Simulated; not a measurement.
# CaTiO3 (I4/mcm): how G0W0 depends on its starting point

How much of the starting functional survives in the G0W0 gap of CaTiO3 (I4/mcm)?

Program: an electronic-structure code. Level of theory: G0W0 on several functionals, plane waves, PAW. Results are calculated unless marked as measured.

Most raw output is cut from this account.

In doubt: masses and optical values from hybrid runs of this build are listed as unsure (steps 3, 4), which bears on the screening that GW takes from such a start.

## 1. Set-up

It takes space group I4/mcm (No. 140, tetragonal). The conventional cell has a = 5.498 Å, b = 5.498 Å, c = 7.783 Å, α = 90.00°, β = 90.00°, γ = 90.00°. Nearest to Ca lie 12 O at 2.63 to 2.87 Å. Ti has 6 O at 1.95 Å nearest. Nearest to O lie 2 Ti at 1.95 Å and 4 Ca at 2.75 Å. Nearest to O lie 2 Ti at 1.95 Å and 4 Ca at 2.63 to 2.87 Å. Farther neighbours and most contacts between anions are not listed.

The cell and positions come from the Crystallography Open Database and are kept as given unless a step says otherwise. The default PAW set here is soft_2. Its files were made with PBE.

## 2. G0W0 on LDA

Now the one-shot GW correction: screening in the RPA, then the self-energy of the levels asked for.

This step: G0W0 on LDA, plane waves, PAW.

input.yaml reads:

```yaml
crystal:
  lattice:
    - [-2.7492, 2.7492, 3.8914]
    - [2.7492, -2.7492, 3.8914]
    - [2.7492, 2.7492, -3.8914]
  atoms:
    - { symbol: Ca, position: [0.75, 0.25, 0.5] }
    - { symbol: Ca, position: [0.25, 0.75, 0.5] }
    - { symbol: Ti, position: [0.0, 0.0, 0.0] }
    - { symbol: Ti, position: [0.5, 0.5, 0.0] }
    - { symbol: O, position: [0.25, 0.25, 0.0] }
    - { symbol: O, position: [0.75, 0.75, 0.0] }
    - { symbol: O, position: [0.7284, 0.2284, 0.9568] }
    - { symbol: O, position: [0.2284, 0.2716, 0.5] }
    - { symbol: O, position: [0.2716, 0.7716, 0.0432] }
    - { symbol: O, position: [0.7716, 0.7284, 0.5] }
kpoints:
  mp_grid: { grid: [4, 4, 4] }
hamiltonian:
  xc: lda
scf:
  occupations: { method: fixed }
gw:
  n_empty_bands: 755
  ecut_chi: 200.0
  qp_bands: [v3, c3]
  qp_kpoints: band_edges
  screening: { model: contour_deformation }
```

Launch:

```console
$ dft run input.yaml --threads 3 --pin off --max-ram 64512MiB --backend cuda --events-out ev --progress --plain --runs-dir out --devices 1 --max-vram 24GiB  # rebuilt from the run's record
```

It took 28 s on 1 × NVIDIA H100 80GB HBM3 (shared by 3 runs) with 3 threads of AMD EPYC 7R13 (Zen 3), shared host; peak memory 2.7 GiB.

Numbers from this step:

* bands summed: 795
* RPA ε∞ on this mesh (eigenvalues): 6.391, 6.391, 6.426
* plane waves in the screening matrix: 749
* q-points in the mesh: 64
* G0W0 gap on the mesh: 3.604 eV
* k of the valence top: 0, 0, 0
* k of the conduction bottom: 0, 0, 0
* starting gap on the mesh: 1.860 eV
* Z at the valence top: 0.7116
* Z at the conduction bottom: 0.7351
* least direct G0W0 gap on the computed points: 3.604 eV

The gap on the mesh goes from 1.86 eV to 3.60 eV, a correction of +1.74 eV. Between the two edge states, bare exchange in place of the xc potential would open the gap by 12.63 eV, and correlation takes back 10.89 eV.

## 3. G0W0 on HSE06

One-shot GW remembers its start. Another functional's orbitals and levels show by how much.

This step: G0W0 on HSE06, plane waves, PAW.

Edit input.yaml of step 2 so:

```diff
@@ -19,3 +19,3 @@
 hamiltonian:
-  xc: lda
+  xc: hse06
 scf:
```

Run time: 99 s. Hardware: 1 × NVIDIA H100 80GB HBM3 (shared by 3 runs) with 3 threads; peak memory 3.2 GiB; 2.4 min of CPU time.

Numbers from this step:

| Property | Result |
| --- | --- |
| bands summed | 795 |
| RPA ε∞ on this mesh (eigenvalues) | 4.353, 4.353, 4.374 |
| plane waves in the screening matrix | 749 |
| q-points in the mesh | 64 |
| G0W0 gap on the mesh | 3.924 eV |
| k of the valence top | 0, 0, 0 |
| k of the conduction bottom | 0, 0, 0 |
| starting gap on the mesh | 3.413 eV |
| Z at the valence top | 0.7593 |
| Z at the conduction bottom | 0.7771 |
| least direct G0W0 gap on the computed points | 3.924 eV |

Against the run with 4×4×4 mesh, 755 empty bands, screening to 200 eV on LDA, the gap moves by +0.32 eV, while the start moved by +1.55 eV.

## 4. G0W0 on PBE0

This step: G0W0 on PBE0, plane waves, PAW.

Edit input.yaml of step 3 so:

```diff
@@ -19,3 +19,3 @@
 hamiltonian:
-  xc: hse06
+  xc: pbe0
 scf:
```

Wall time 1.7 min (1 × NVIDIA H100 80GB HBM3 (shared by 3 runs) with 3 threads); peak memory 3.2 GiB.

This step gave:

```
bands summed                                 : 795
RPA ε∞ on this mesh (eigenvalues)            : 4.046, 4.046, 4.065
plane waves in the screening matrix          : 749
G0W0 gap on the mesh                         : 4.193 eV
k of the valence top                         : 0, 0, 0
k of the conduction bottom                   : 0, 0, 0
starting gap on the mesh                     : 4.159 eV
least direct G0W0 gap on the computed points : 4.193 eV
```

Against the run with 4×4×4 mesh, 755 empty bands, screening to 200 eV on HSE06, the gap moves by +0.27 eV, while the start moved by +0.75 eV.

## 5. The starts together

All on the 4×4×4 mesh with 755 empty bands and screening to 200 eV. Times are wall times on 1 × NVIDIA H100 80GB HBM3 (shared by 3 runs) with 3 threads of AMD EPYC 7R13 (Zen 3), shared host, good to a factor of about two.

```tsv
start	starting gap (eV)	shift (eV)	G0W0 gap (eV)	RPA ε∞ (harmonic mean)	Z (valence, conduction)	time
LDA	1.86	+1.74	3.60	6.40	0.71, 0.74	28 s
HSE06	3.41	+0.51	3.92	4.36	0.76, 0.78	99 s
PBE0	4.16	+0.03	4.19	4.05	0.77, 0.79	1.7 min
```

How the two edges are built up, in eV (the quasiparticle level is the starting level plus Σx plus Σc less Vxc):

```tsv
run	edge	start	Σx	Σc	Vxc	Z	QP
LDA	valence top	8.58	-25.72	4.26	-21.07	0.71	8.19
LDA	conduction bottom	10.44	-12.76	-6.63	-20.74	0.74	11.79
HSE06	valence top	8.00	-26.00	3.97	-22.07	0.76	8.03
HSE06	conduction bottom	11.41	-12.08	-6.13	-18.76	0.78	11.96
PBE0	valence top	7.60	-26.01	3.83	-22.47	0.77	7.89
PBE0	conduction bottom	11.76	-12.06	-5.98	-18.37	0.79	12.09
```

For a hybrid start, Vxc holds its share of exact exchange.

## 6. Summary of results

```
G0W0@LDA     : 3.60 eV (start 1.86 eV)
G0W0@HSE06   : 3.92 eV (start 3.41 eV)
G0W0@PBE0    : 4.19 eV (start 4.16 eV)
known limits : not at the basis limit
```

In words: The starting gaps span 2.30 eV and the G0W0 gaps 0.59 eV. Between LDA and PBE0, 0.59 eV of the 2.30 eV survives, 26 %. PBE0 screens less than LDA (ε∞ 4.05 against 6.40). Of the 0.59 eV by which its G0W0 gap is higher, the correlation part gives +1.08 eV, and exchange with the one-particle terms, which follow the orbitals, −0.49 eV. The smallest correction, +0.03 eV, is on PBE0, the start nearest to reproducing itself. Bands and cutoff are finite, so the gap is not at the basis limit. The miss can reach some tenths of an eV and take either sign; the mesh is an error of its own.

[Paths, hosts, dates, memory and timing lines, banners, echoed tables and standing remarks are left out of the program output.]

[Logs are printed without paths, hosts, clocks, repeated set-up lines and the standing remarks that a program may print on its own settings, such as how far it seeks lower states.]

[Runs of the session that timed out or met a known fault of the program may be left out.]

[Cells called generated may have been cut or substituted from an entry of the Crystallography Open Database or the Materials Project.]

[Hosts, paths, dates, database ids (printed as entryN), source tags and the programs' standing remarks are cut or masked in the printed files.]
